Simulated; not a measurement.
# From PBE to G0W0: TlSb4F13 (I4/m), part 3 of 4

How far does one-shot GW move the PBE gap of TlSb4F13 (I4/m)?

PBE, then G0W0 on it, plane waves, PAW. Known limits of the many-body steps: finite bands, screening cutoff and k mesh; no spin-orbit coupling in G0W0; d shells not analysed; screening cutoff under 40 eV in some runs.

So far. Step 3 (The PBE band structure): Over mesh and path the gap is 4.809 eV, from k = (-0.750, 0.250, 0.250) to k = (-0.293, -0.293, 0.293). The least direct gap found is 4.886 eV, at k = (0.250, 0.250, -0.250). On the 4×4×4 mesh alone the same run gives 4.812 eV, so that mesh misses an edge of PBE: 4.812 − 4.809 = +0.003 eV.

## Step 4: G0W0 on the 4×4×4 mesh

G0W0 replaces the xc potential by a self-energy built once from the orbitals of the start. Levels are corrected in the window of bands that the input names, at points of the mesh.

This step: G0W0 on PBE, plane waves, PAW; PAW set soft_1.

input.yaml reads:

```yaml
crystal:
  lattice:
    - [-4.8185, 4.8185, 3.292]
    - [4.8185, -4.8185, 3.292]
    - [4.8185, 4.8185, -3.292]
  atoms:
    - { symbol: Tl, position: [0.5, 0.5, 0.0] }
    - { symbol: Sb, position: [0.0066871975, 0.277466579, 0.2841537765] }
    - { symbol: Sb, position: [0.277466579, 0.9933128025, 0.2707793815] }
    - { symbol: Sb, position: [0.9933128025, 0.722533421, 0.7158462235] }
    - { symbol: Sb, position: [0.722533421, 0.0066871975, 0.7292206185] }
    - { symbol: F, position: [0.0, 0.0, 0.0] }
    - { symbol: F, position: [0.5610386725, 0.8772598836, 0.4382985561] }
    - { symbol: F, position: [0.8772598836, 0.4389613275, 0.3162212112] }
    - { symbol: F, position: [0.4389613275, 0.1227401164, 0.5617014439] }
    - { symbol: F, position: [0.1227401164, 0.5610386725, 0.6837787888] }
    - { symbol: F, position: [0.430173073, 0.3339653296, 0.3219280492] }
    - { symbol: F, position: [0.3339653296, 0.0120372804, 0.9037922566] }
    - { symbol: F, position: [0.0120372804, 0.1082450237, 0.6780719508] }
    - { symbol: F, position: [0.1082450237, 0.430173073, 0.0962077434] }
    - { symbol: F, position: [0.569826927, 0.6660346704, 0.6780719508] }
    - { symbol: F, position: [0.6660346704, 0.9879627196, 0.0962077434] }
    - { symbol: F, position: [0.9879627196, 0.8917549763, 0.3219280492] }
    - { symbol: F, position: [0.8917549763, 0.569826927, 0.9037922566] }
kpoints:
  mp_grid: { grid: [4, 4, 4] }
hamiltonian:
  xc: pbe
  pseudopotentials: { kind: paw, paw: { folder: soft_1 } }
scf:
  occupations: { method: fixed }
gw:
  n_empty_bands: 1029
  ecut_chi: 130.0
  qp_bands: [v4, c4]
  qp_kpoints: band_edges
  screening: { model: contour_deformation }
```

On the command line:

```console
$ dft run input.yaml --threads 2 --pin off --max-ram 92160MiB --backend cuda --events-out ev --progress --plain --runs-dir out --devices 1 --max-vram 13GiB
```

Numbers of over 12 decimals in the logs are rounded to 6 here.

Log:

```text
GPUs: using 1 of 1 available (devices: 1).
[...]
GPU FFT provider: cuFFT
GPU libraries: cuBLAS 13.8.2, cuFFT 12.4.0, cuSOLVER 12.3.4
Crystal: 18 atoms, lattice volume = 305.734 Å³
Basis set: ecut = 420 eV, 6007 PW (Γ)
Bands: 100, of which v1, the nominal top of the filled ones, is band 82 counted from 1 (81 counted from 0)
Symmetry: 8 space group operations
[...]
k-points: 14 of 64
[...]
GPU buffer pool allocated for 157464 grid points (all kernels)
[...]
SCF iter   1: F=—  HF=-47907.237593 eV  |F-HF|=—  |Δ(HF+E_count)|=         —  Δρ=1.04e-1  dr2=3.08e1  ethr=3.10e-3  ⟨swp⟩=4.1  Hψ=5052  notcnv=0  defer=189
[...]
SCF iter  12: F=-47896.985239 eV  HF=-47896.985239 eV  |F-HF|=5.47e-9  |Δ(HF+E_count)|=   2.54e-9  Δρ=3.22e-6  dr2=2.76e-8  ethr=6.10e-11  ⟨swp⟩=12.4  Hψ=5834  notcnv=0
SCF 1 converged in 12 iterations: F = -47896.985239 eV  dr2 = 2.76e-8
[...]
the band table was solved once the SCF had ended and its energy, with any forces and stress, was formed, with the checks that follow a solve (5629 applications of the Hamiltonian). They found nothing against the state; the energy, forces and stress were not computed again (output.eigenvalues in the input reference)
[...]
G₀W₀ screening: q 1/14
[... further progress lines ...]
[...]
SCF converged after 12 iterations
Free energy (F): -47896.985239 eV
[...]
Internal energy: -47896.985239 eV  (E = F + TS)
E sigma→0 (E₀):  -47896.985239 eV
Fermi energy:    3.135090 eV
[...]
--- Band table (eV; the first three rows and the last of 14) ---
  k-point 0: bands = [... 78 lower, 2.7812, 2.9858, 3.0058, 3.0058, 8.1602, 8.6289, 8.7401, 8.7401, ... 14 higher]
  k-point 1: bands = [... 78 lower, 2.8109, 2.8560, 2.9755, 3.0635, 8.1984, 8.3396, 8.6608, 8.8464, ... 14 higher]
  k-point 2: bands = [... 78 lower, 2.7550, 2.8548, 2.8650, 3.0748, 8.2104, 8.4883, 8.5094, 8.6093, ... 14 higher]
  k-point 13: bands = [... 78 lower, 2.8916, 2.9195, 2.9195, 3.0006, 7.9599, 8.1125, 8.1722, 8.8261, ... 14 higher]
--- G₀W₀: contour deformation, 6 samples at zero and on the imaginary axis and 0 off it, 64 q-points, 1029 empty bands' worth ---
  eigenvalues of the whole cell's RPA ε∞ on this k-mesh (on a slab, of 1 + 4πα/V) = 2.6155, 2.7523, 2.7523; static W/v taken at q = 0 is 0.370225
  gw.qp_kpoints: band_edges: 14 of 14 stored k-points solved, in 1 pass; an edge of the gap read off the rows below is read off those points alone
    ik  band        ε_KS         Σx   Σc(E_QP)       V_xc       Z   E_QP_lin       E_QP  E_QP is
     0    79      2.7812   -24.8609     3.0535   -20.3799  0.7855     1.3268     1.3537  root
     0    80      2.9858   -22.6050     2.0816   -18.8198  0.8064     1.2475     1.2822  root
     0    81      3.0058   -25.1492     3.1022   -20.6852  0.7837     1.6204     1.6441  root
     0    82      3.0058   -25.1492     3.1022   -20.6852  0.7837     1.6204     1.6441  root
     0    83      8.1602   -12.3174    -2.9153   -16.4047  0.8182     9.3454     9.3321  root
     0    84      8.6289    -9.5638    -3.4801   -14.2235  0.8246     9.8236     9.8084  root
     0    85      8.7401   -10.1173    -3.3938   -14.7159  0.8210     9.9611     9.9448  root
     0    86      8.7401   -10.1173    -3.3938   -14.7159  0.8210     9.9611     9.9448  root
     1    79      2.8109   -24.9303     3.1083   -20.4088  0.7839     1.3711     1.3977  root
     1    80      2.8560   -23.4962     2.5667   -19.3898  0.7943     1.2861     1.3162  root
     1    81      2.9755   -24.6717     2.9015   -20.2755  0.7897     1.4522     1.4808  root
     1    82      3.0635   -25.3007     3.0773   -20.8192  0.7858     1.6344     1.6593  root
     1    83      8.1984   -11.6150    -3.0354   -15.8020  0.8212     9.3628     9.3500  root
     1    84      8.3396    -9.7342    -3.3301   -14.2016  0.8261     9.4901     9.4768  root
     1    85      8.6608   -10.8771    -3.1995   -15.2865  0.8179     9.8870     9.8707  root
     1    86      8.8464   -10.4644    -3.3759   -15.0213  0.8224    10.0423    10.0273  root
     2    79      2.7550   -26.9490     4.0425   -21.5663  0.7661     1.3874     1.4148  root
     2    80      2.8548   -25.2738     3.2376   -20.6464  0.7815     1.4391     1.4650  root
     2    81      2.8650   -22.5111     2.1582   -18.6162  0.8052     1.0907     1.1283  root
     2    82      3.0748   -25.5539     3.1264   -21.0456  0.7857     1.6692     1.6930  root
     2    83      8.2104    -9.7403    -3.2817   -14.1393  0.8271     9.3402     9.3277  root
     2    84      8.4883   -11.3177    -3.3011   -15.8352  0.8200     9.7200     9.7046  root
     2    85      8.5094   -10.8359    -3.1386   -15.0940  0.8220     9.6416     9.6290  root
     2    86      8.6093   -11.2927    -3.0936   -15.5987  0.8163     9.8379     9.8217  root
     3    79      2.8285   -25.2926     3.2288   -20.6574  0.7821     1.3955     1.4221  root
     3    80      2.9417   -24.0703     2.7255   -19.8364  0.7917     1.4042     1.4333  root
     3    81      3.0026   -25.2796     3.1528   -20.7626  0.7828     1.6144     1.6385  root
     3    82      3.0648   -24.2868     2.6998   -20.0498  0.7937     1.4981     1.5276  root
     3    83      8.0477   -11.4160    -2.9704   -15.5072  0.8226     9.1803     9.1684  root
     3    84      8.3279   -10.0515    -3.2435   -14.4213  0.8256     9.4670     9.4542  root
     3    85      8.5413    -9.9555    -3.2650   -14.3642  0.8257     9.6985     9.6849  root
     3    86      8.7420   -10.5366    -3.3738   -15.1134  0.8202     9.9610     9.9450  root
     4    79      2.8042   -25.9871     3.6172   -20.9836  0.7740     1.3901     1.4179  root
     4    80      2.8736   -25.0689     3.1441   -20.5161  0.7832     1.4385     1.4649  root
     4    81      2.9818   -24.0154     2.6596   -19.7485  0.7952     1.3412     1.3745  root
     4    82      3.0772   -25.3227     3.0722   -20.8498  0.7860     1.6519     1.6766  root
     4    83      8.1036    -9.8116    -3.2276   -14.1312  0.8281     9.2071     9.1955  root
     4    84      8.1956   -10.9678    -3.0770   -15.1621  0.8239     9.3249     9.3129  root
     4    85      8.4814   -10.4879    -3.1542   -14.7867  0.8234     9.6395     9.6260  root
     4    86      8.6224   -10.7403    -3.3132   -15.2304  0.8209     9.8140     9.7993  root
[...]
12    83      8.0531   -10.4272    -3.0814   -14.6165  0.8251     9.1729     9.1611  root
    12    84      8.2790   -10.3781    -3.2178   -14.6864  0.8260     9.3811     9.3696  root
    12    85      8.3150   -10.7330    -3.2548   -15.1216  0.8241     9.4615     9.4488  root
    12    86      8.8474   -10.7312    -3.3169   -15.2879  0.8169    10.1052    10.0872  root
    13    79      2.8916   -22.7053     2.1838   -18.7843  0.8054     1.1171     1.1544  root
    13    80      2.9195   -25.7996     3.4553   -21.0086  0.7758     1.5592     1.5838  root
    13    81      2.9195   -25.7996     3.4553   -21.0086  0.7758     1.5592     1.5838  root
    13    82      3.0006   -26.6001     3.5231   -21.7125  0.7797     1.6118     1.6362  root
    13    83      7.9599   -10.7070    -2.9911   -14.7974  0.8245     9.0706     9.0592  root
    13    84      8.1125    -9.6387    -3.2461   -13.9074  0.8302     9.1448     9.1350  root
    13    85      8.1722   -10.8745    -3.2482   -15.2582  0.8250     9.3200     9.3077  root
    13    86      8.8261    -9.2098    -3.3145   -13.6129  0.8366     9.9260     9.9147  root
```

The job ended after 3.8 min (1 × NVIDIA H100 80GB HBM3 (shared by 6 runs) with 2 threads of AMD EPYC 7R13 (Zen 3), shared host; peak memory 4.5 GiB).

Numbers from this step:

```
bands summed                                    : 1111
RPA ε∞ on this mesh (eigenvalues)               : 2.616, 2.752, 2.752
plane waves in the screening matrix             : 999
q-points in the mesh                            : 64
G0W0 gap over the corrected points              : 7.351 eV
k of the valence top                            : 0, 0, -0.5
k of the conduction bottom                      : 0.25, 0.25, -0.25
starting gap on the mesh                        : 4.812 eV
Z at the valence top                            : 0.7857
Z at the conduction bottom                      : 0.8239
least direct G0W0 gap over the corrected points : 7.417 eV
```

Over all 14 irreducible mesh points the G0W0 gap is 7.351 eV, from k = (0.000, 0.000, -0.500) to k = (0.250, 0.250, -0.250). The PBE gap of this run on the mesh is 4.812 eV. Other states bound it: the two that bound the G0W0 gap lie 4.872 eV apart in PBE, so state for state the correction is 7.351 − 4.872 = +2.479 eV, while gap against gap it is 7.351 − 4.812 = +2.539 eV.

Labels follow the order of the start: v1 is the top filled band, c1 the lowest empty one; levels that stay degenerate share a row, the window can cut a multiplet, doubted levels are not marked in this list, bands outside the window were not corrected, and the list may be a part of the corrected levels. The levels before and after the correction (eV, zero at the valence-band top of each column):

|  | conduction bottom | valence top |
| --- | --- | --- |
| Kohn-Sham | 4.81 | 0.00 |
| G0W0 | 7.35 | 0.00 |

```
                             level  occupation  energy (eV)
Kohn-Sham            (0 0 -0.5) v3           2       -0.280
Kohn-Sham            (0 0 -0.5) v2           2       -0.270
Kohn-Sham            (0 0 -0.5) v1           2       -0.060
Kohn-Sham            (0 0 -0.5) c1           0        5.075
Kohn-Sham            (0 0 -0.5) c2           0        5.353
Kohn-Sham            (0 0 -0.5) c3           0        5.374
Kohn-Sham  (0.25 0.25 -0.25) v3-v2           2       -0.156
Kohn-Sham     (0.25 0.25 -0.25) v1           2       -0.074
Kohn-Sham     (0.25 0.25 -0.25) c1           0        4.812
Kohn-Sham  (0.25 0.25 -0.25) c2-c3           0        5.259
     G0W0            (0 0 -0.5) v3           2       -0.228
     G0W0            (0 0 -0.5) v2           2       -0.565
     G0W0            (0 0 -0.5) v1           2        0.000
     G0W0            (0 0 -0.5) c1           0        7.635
     G0W0            (0 0 -0.5) c2           0        8.012
     G0W0            (0 0 -0.5) c3           0        7.936
     G0W0  (0.25 0.25 -0.25) v3-v2           2       -0.065
     G0W0     (0.25 0.25 -0.25) v1           2       -0.308
     G0W0     (0.25 0.25 -0.25) c1           0        7.351
     G0W0  (0.25 0.25 -0.25) c2-c3           0        7.807
```

The parts of the quasiparticle energy for the two states that bound the G0W0 gap, in eV on the run's own scale (QP = start + Σx + Σc − Vxc, with Σc at the quasiparticle energy):

```csv
edge,k,band,start,Σx,Σc,Vxc,Z,QP
valence top,"(0.000, 0.000, -0.500)",82,3.075,−25.554,3.126,−21.046,0.786,1.693
conduction bottom,"(0.250, 0.250, -0.250)",83,7.947,−11.083,−2.993,−15.173,0.824,9.044
```

(Continued in part 4 of 4.)

[Paths, hosts, dates, memory and timing lines, banners, echoed tables and standing remarks are left out of the program output.]

[Logs are printed without paths, hosts, clocks, repeated set-up lines and the standing remarks that a program may print on its own settings, such as how far it seeks lower states.]

[Runs of the session that timed out or met a known fault of the program may be left out.]

[Cells called generated may have been cut or substituted from an entry of the Crystallography Open Database or the Materials Project.]

[Hosts, paths, dates, database ids (printed as entryN), source tags and the programs' standing remarks are cut or masked in the printed files.]

[Where an RPA ε∞ is given, it is that of the G0W0 mesh and is not shown converged in it. Names of k-points follow the symmetry that the program found, which can be lower than the space group named. Band edges on a path are those of the sampled points; other points can move an edge, and change direct to indirect where valleys lie close.]

[Hybrid gaps are those of their k-mesh and are not shown converged in it.]
